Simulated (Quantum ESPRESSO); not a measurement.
**Projected density of states of magnetic MnCoO3**

Where do the states of the two spins of MnCoO3 lie?

Method: LDA with U = 3.5 eV on Co d and U = 4 eV on Mn d (ortho-atomic projectors); plane waves with GBRV 1.5 LDA potentials, no spin-orbit coupling, in Quantum ESPRESSO 7.5.

## Step 1: The starting structure

Symmetry: R-3, No. 148, trigonal system. The conventional cell has a = 4.926 Å, b = 4.926 Å, c = 13.734 Å, α = 90.00°, β = 90.00°, γ = 120.00°. Nearest to Mn lie 6 O at 1.90 to 1.93 Å. Co has 6 O at 1.99 to 2.17 Å nearest. Nearest to O lie 2 Mn at 1.90 to 1.93 Å and 2 Co at 1.99 to 2.17 Å. Farther neighbours and most contacts between anions are not listed.

Coordinates:

```cif
data_structure
_symmetry_space_group_name_H-M 'R-3:H'
_symmetry_Int_Tables_number 148
_cell_length_a 4.9259
_cell_length_b 4.9259
_cell_length_c 13.7339
_cell_angle_alpha 90.000
_cell_angle_beta 90.000
_cell_angle_gamma 120.000
_cell_volume 288.60
loop_
_atom_site_label
_atom_site_type_symbol
_atom_site_symmetry_multiplicity
_atom_site_Wyckoff_symbol
_atom_site_fract_x
_atom_site_fract_y
_atom_site_fract_z
_atom_site_occupancy
Mn1 Mn 6 c 0.66667 0.33333 0.17543 1
Co1 Co 6 c 0.33333 0.66667 0.30909 1
O1 O 18 f 0.68553 0.03561 0.08881 1
```

The cell comes from Materials Project 2023-11-01, a database of computed structures, and need not be the stable phase.

## Step 2: Ground-state run

This state came out lowest in a comparison of starts that is told elsewhere.

Input file pw.in:

```
&CONTROL
  calculation = 'scf'
  prefix = 'pwscf'
  outdir = './tmp'
  pseudo_dir = './pseudo'
  disk_io = 'low'
/
&SYSTEM
  ibrav = 0
  celldm(1) = 8
  nat = 10
  ntyp = 5
  ecutwfc = 40
  ecutrho = 280
  nbnd = 68
  occupations = 'smearing'
  smearing = 'fd'
  degauss = 0.00367493
  nspin = 2
  starting_magnetization(1) = 0.3
  starting_magnetization(2) = -0.3
  starting_magnetization(3) = -0.1765
  starting_magnetization(4) = 0.1765
  starting_magnetization(5) = 0
/
&ELECTRONS
  conv_thr = 2d-08
  electron_maxstep = 150
  mixing_beta = 0.3
/
ATOMIC_SPECIES
Mn1    54.9380 mn_lda_v1.5.uspp.F.UPF
Mn2    54.9380 mn_lda_v1.5.uspp.F.UPF
Co1    58.9332 co_lda_v1.2.uspp.F.UPF
Co2    58.9332 co_lda_v1.2.uspp.F.UPF
O      15.9990 o_lda_v1.2.uspp.F.UPF
CELL_PARAMETERS alat
   0.5817905606227    0.3358969367921    1.0813843777135
  -0.5817905606227    0.3358969367921    1.0813843777135
   0.0000000000000   -0.6717938735842    1.0813843777135
ATOMIC_POSITIONS crystal
Mn1     0.1579004700    0.1579004700    0.1579004700
Mn2     0.8420995300    0.8420995300    0.8420995300
Co1     0.3575765300    0.3575765300    0.3575765300
Co2     0.6424234700    0.6424234700    0.6424234700
O       0.9468011200    0.5611167400    0.2256569800
O       0.2256569800    0.9468011200    0.5611167400
O       0.5611167400    0.2256569800    0.9468011200
O       0.0531988800    0.4388832600    0.7743430200
O       0.4388832600    0.7743430200    0.0531988800
O       0.7743430200    0.0531988800    0.4388832600
K_POINTS automatic
6 6 6 0 0 0
HUBBARD {ortho-atomic}
U Mn1-3d 4.0000
U Mn2-3d 4.0000
U Co1-3d 3.5000
U Co2-3d 3.5000
```

Command:

```console
$ OMP_NUM_THREADS=1 mpirun -n 4 pw.x -nk 4 -in pw.in > pw.out
```

The program printed:

```text
Program PWSCF v.7.5 starts

     Message from routine setup:
     using ibrav=0 with symmetry is DISCOURAGED, use correct ibrav instead

     K-points division:     npool     =       4
     Subspace diagonalization in iterative solution of the eigenvalue problem:

     bravais-lattice index     =            0
     lattice parameter (alat)  =       8.0000  a.u.
     unit-cell volume          =     649.1933 (a.u.)^3
     number of atoms/cell      =           10
     number of atomic types    =            5
     number of electrons       =       100.00
     number of Kohn-Sham states=           68
     kinetic-energy cutoff     =      40.0000  Ry
     charge density cutoff     =     280.0000  Ry
     scf convergence threshold =      2.0E-08
     mixing beta               =       0.3000
     number of iterations used =            8  plain     mixing
     Exchange-correlation= SLA  PZ   NOGX NOGC
                           (   1   1   0   0   0   0   0)
     Hubbard projectors: ortho-atomic
     Hubbard parameters of DFT+U (Dudarev formulation) in eV:
     U(Mn1-3d) =  4.0000
     U(Mn2-3d) =  4.0000
     U(Co1-3d) =  3.5000
     U(Co2-3d) =  3.5000

     Internal variables: lda_plus_u =T, lda_plus_u_kind = 0

     Internal variables: orbital_resolved =F, hub_pot_fix =F, apply_U = F

     celldm(1)=   8.000000  celldm(2)=   0.000000  celldm(3)=   0.000000
     celldm(4)=   0.000000  celldm(5)=   0.000000  celldm(6)=   0.000000

     crystal axes: (cart. coord. in units of alat)
               a(1) = (   0.581791   0.335897   1.081384 )
               a(2) = (  -0.581791   0.335897   1.081384 )
               a(3) = (   0.000000  -0.671794   1.081384 )

     reciprocal axes: (cart. coord. in units 2 pi/alat)
               b(1) = (  0.859416  0.496184  0.308247 )
               b(2) = ( -0.859416  0.496184  0.308247 )
               b(3) = (  0.000000 -0.992368  0.308247 )

     PseudoPot. # 1 for Mn read from file:
     mn_lda_v1.5.uspp.F.UPF
     Pseudo is Ultrasoft + core correction, Zval = 15.0

     PseudoPot. # 2 for Mn read from file:
     mn_lda_v1.5.uspp.F.UPF
     Pseudo is Ultrasoft + core correction, Zval = 15.0

     PseudoPot. # 3 for Co read from file:
     co_lda_v1.2.uspp.F.UPF
     Pseudo is Ultrasoft + core correction, Zval = 17.0

     PseudoPot. # 4 for Co read from file:
     co_lda_v1.2.uspp.F.UPF
     Pseudo is Ultrasoft + core correction, Zval = 17.0

     PseudoPot. # 5 for O  read from file:
     o_lda_v1.2.uspp.F.UPF
     Pseudo is Ultrasoft + core correction, Zval =  6.0

     atomic species   valence    mass     pseudopotential
     Mn1              15.00    54.93800     Mn( 1.00)
     Mn2              15.00    54.93800     Mn( 1.00)
     Co1              17.00    58.93320     Co( 1.00)
     Co2              17.00    58.93320     Co( 1.00)
     O                 6.00    15.99900     O ( 1.00)

     Starting magnetic structure
     atomic species   magnetization
     Mn1             0.300
     Mn2            -0.300
     Co1            -0.176
     Co2             0.176
     O               0.000

      3 Sym. Ops. (no inversion) found

   Cartesian axes

     site n.     atom                  positions (alat units)
         1        Mn1    tau(   1) = (   0.0000000   0.0000000   0.5122533  )
         2        Mn2    tau(   2) = (  -0.0000000   0.0000000   2.7318998  )
         3        Co1    tau(   3) = (   0.0000000   0.0000000   1.1600330  )
         4        Co2    tau(   4) = (   0.0000000  -0.0000000   2.0841201  )
         5        O      tau(   5) = (   0.2243875   0.3549100   1.8746607  )
         6        O      tau(   6) = (  -0.4195549   0.0168703   1.8746607  )
         7        O      tau(   7) = (   0.1951673  -0.3717803   1.8746607  )
         8        O      tau(   8) = (  -0.2243875  -0.3549100   1.3694924  )
         9        O      tau(   9) = (  -0.1951673   0.3717803   1.3694924  )
        10        O      tau(  10) = (   0.4195549  -0.0168703   1.3694924  )

     number of k points=    40  Fermi-Dirac smearing, width (Ry)=  0.0037
                       cart. coord. in units 2pi/alat
        k(    1) = (   0.0000000   0.0000000   0.0000000), wk =   0.0046296
        k(    2) = (   0.0000000  -0.1653946   0.0513745), wk =   0.0277778
        k(    3) = (   0.0000000  -0.3307893   0.1027490), wk =   0.0277778
        k(    4) = (   0.0000000   0.4961839  -0.1541234), wk =   0.0138889
        k(    5) = (  -0.1432360  -0.0826973   0.1027490), wk =   0.0277778
        [... 35 further k-points ...]

     Dense  grid:    51401 G-vectors     FFT dimensions: (  60,  60,  60)

     Smooth grid:    22277 G-vectors     FFT dimensions: (  45,  45,  45)

     Check: negative core charge=   -0.000043
     Generating pointlists ...
     new r_m :   0.1849 (alat units)  1.4795 (a.u.) for type    1
     new r_m :   0.1849 (alat units)  1.4795 (a.u.) for type    2
     new r_m :   0.1936 (alat units)  1.5485 (a.u.) for type    3
     new r_m :   0.1936 (alat units)  1.5485 (a.u.) for type    4
     new r_m :   0.1849 (alat units)  1.4795 (a.u.) for type    5

     Initial potential from superposition of free atoms

     starting charge      96.9998, renormalised to     100.0000

     STARTING HUBBARD OCCUPATIONS:

     =================== HUBBARD OCCUPATIONS ===================
     ------------------------ ATOM    1 ------------------------
     Tr[ns(  1)] (up, down, total) =   5.00000  0.00000  5.00000
     Atomic magnetic moment for atom   1 =   5.00000
     [... lines left out ...]
     ------------------------ ATOM    2 ------------------------
     Tr[ns(  2)] (up, down, total) =   0.00000  5.00000  5.00000
     Atomic magnetic moment for atom   2 =  -5.00000
     [... lines left out ...]
     ------------------------ ATOM    3 ------------------------
     Tr[ns(  3)] (up, down, total) =   2.00000  5.00000  7.00000
     Atomic magnetic moment for atom   3 =  -3.00000
     [... lines left out ...]
     ------------------------ ATOM    4 ------------------------
     Tr[ns(  4)] (up, down, total) =   5.00000  2.00000  7.00000
     Atomic magnetic moment for atom   4 =   3.00000
     [... lines left out ...]
     Number of occupied Hubbard levels =   24.0000

     Atomic wfc used for Hubbard projectors are orthogonalized

     Starting wfcs are   76 randomized atomic wfcs

     Self-consistent Calculation

     iteration #  1     ecut=    40.00 Ry     beta= 0.30
     Davidson diagonalization with overlap
     ethr =  1.00E-02,  avg # of iterations =  3.8

     =================== HUBBARD OCCUPATIONS ===================
     ------------------------ ATOM    1 ------------------------
     Tr[ns(  1)] (up, down, total) =   4.73696  0.32817  5.06513
     Atomic magnetic moment for atom   1 =   4.40879
     [... lines left out ...]
     ------------------------ ATOM    2 ------------------------
     Tr[ns(  2)] (up, down, total) =   0.32818  4.73697  5.06515
     Atomic magnetic moment for atom   2 =  -4.40879
     [... lines left out ...]
     ------------------------ ATOM    3 ------------------------
     Tr[ns(  3)] (up, down, total) =   0.38767  4.82375  5.21142
     Atomic magnetic moment for atom   3 =  -4.43607
     [... lines left out ...]
     ------------------------ ATOM    4 ------------------------
     Tr[ns(  4)] (up, down, total) =   4.82371  0.38766  5.21137
     Atomic magnetic moment for atom   4 =   4.43605
     [... lines left out ...]
     Number of occupied Hubbard levels =   20.5531

     total energy              =   -1208.63360010 Ry
     estimated scf accuracy    <      12.50214925 Ry

     total magnetization       =    -0.00 Bohr mag/cell
     absolute magnetization    =    17.82 Bohr mag/cell

     iteration #  2     ecut=    40.00 Ry     beta= 0.30
     Davidson diagonalization with overlap
     ethr =  1.00E-02,  avg # of iterations =  2.0

     total energy              =   -1209.04193761 Ry
     estimated scf accuracy    <      40.69636963 Ry

     total magnetization       =     0.00 Bohr mag/cell
     absolute magnetization    =     3.33 Bohr mag/cell

     [... further iterations left out ...]

     iteration # 25     ecut=    40.00 Ry     beta= 0.30
     Davidson diagonalization with overlap
     ethr =  3.60E-11,  avg # of iterations =  1.0

     total energy              =   -1212.28041271 Ry
     estimated scf accuracy    <       0.00000002 Ry

     total magnetization       =     0.00 Bohr mag/cell
     absolute magnetization    =    12.31 Bohr mag/cell

     iteration # 26     ecut=    40.00 Ry     beta= 0.30
     Davidson diagonalization with overlap
     ethr =  2.10E-11,  avg # of iterations =  1.1

     Magnetic moment per site  (integrated on atomic sphere of radius R)
     atom   1 (R=0.185)  charge= 11.7020  magn=  2.7531
     atom   2 (R=0.185)  charge= 11.7020  magn= -2.7531
     atom   3 (R=0.194)  charge= 14.2619  magn= -2.4691
     atom   4 (R=0.194)  charge= 14.2619  magn=  2.4691
     atom   5 (R=0.185)  charge=  5.2352  magn=  0.0016
     atom   6 (R=0.185)  charge=  5.2352  magn=  0.0016
     atom   7 (R=0.185)  charge=  5.2352  magn=  0.0016
     atom   8 (R=0.185)  charge=  5.2352  magn= -0.0016
     atom   9 (R=0.185)  charge=  5.2352  magn= -0.0016
     atom  10 (R=0.185)  charge=  5.2352  magn= -0.0016

     End of self-consistent calculation

     =================== HUBBARD OCCUPATIONS ===================
     ------------------------ ATOM    1 ------------------------
     Tr[ns(  1)] (up, down, total) =   4.11972  0.95091  5.07064
     Atomic magnetic moment for atom   1 =   3.16881
     [... lines left out ...]
     ------------------------ ATOM    2 ------------------------
     Tr[ns(  2)] (up, down, total) =   0.95092  4.11972  5.07064
     Atomic magnetic moment for atom   2 =  -3.16880
     [... lines left out ...]
     ------------------------ ATOM    3 ------------------------
     Tr[ns(  3)] (up, down, total) =   2.31439  4.92333  7.23771
     Atomic magnetic moment for atom   3 =  -2.60894
     [... lines left out ...]
     ------------------------ ATOM    4 ------------------------
     Tr[ns(  4)] (up, down, total) =   4.92333  2.31439  7.23772
     Atomic magnetic moment for atom   4 =   2.60893
     [... lines left out ...]
     Number of occupied Hubbard levels =   24.6167

     [... lines left out ...]
     the Fermi energy is    11.4365 ev

!    total energy              =   -1212.28041273 Ry
     estimated scf accuracy    <          6.3E-09 Ry
     smearing contrib. (-TS)   =      -0.00000005 Ry
     internal energy E=F+TS    =   -1212.28041267 Ry

     The total energy is F=E-TS. E is the sum of the following terms:
     one-electron contribution =    -667.28276271 Ry
     hartree contribution      =     384.95057864 Ry
     xc contribution           =    -159.98279723 Ry
     ewald contribution        =    -770.45047673 Ry
     Hubbard energy            =       0.48504537 Ry

     total magnetization       =    -0.00 Bohr mag/cell
     absolute magnetization    =    12.31 Bohr mag/cell

     convergence has been achieved in  26 iterations

=------------------------------------------------------------------------------=
   JOB DONE.
=------------------------------------------------------------------------------=
```

It took 3.5 min on 4 MPI ranks of Arm Neoverse V2, shared host; peak memory 0.92 GiB.

Spin moment in the atom's sphere by atom:

```
atom  spin moment in the atom's sphere (μB)
 Mn1                                   2.75
 Mn2                                  -2.75
 Co3                                  -2.47
 Co4                                   2.47
  O5                                   0.00
  O6                                   0.00
  O7                                   0.00
  O8                                   0.00
  O9                                   0.00
 O10                                   0.00
```

Numbers from this step:

* smearing term TS: 7.28e-7 eV
* magnetization: 0 μB
* absolute magnetization: 12.31 μB
* final state: antiferromagnetic

[end of part 1 of 2]

[Logs and program files are shortened in this print: banners, set-up blocks, solver, clock and traceback lines can be left out without a mark of their own.]

[Logs are printed without paths, hosts, clocks, repeated set-up lines and the standing remarks that a program may print on its own settings, such as how far it seeks lower states.]

[Hosts, paths, dates, database ids (printed as entryN), source tags and the programs' standing remarks are cut or masked in the printed files.]

[Where a cell is said to come from a database of computed structures, the database is the Materials Project.]
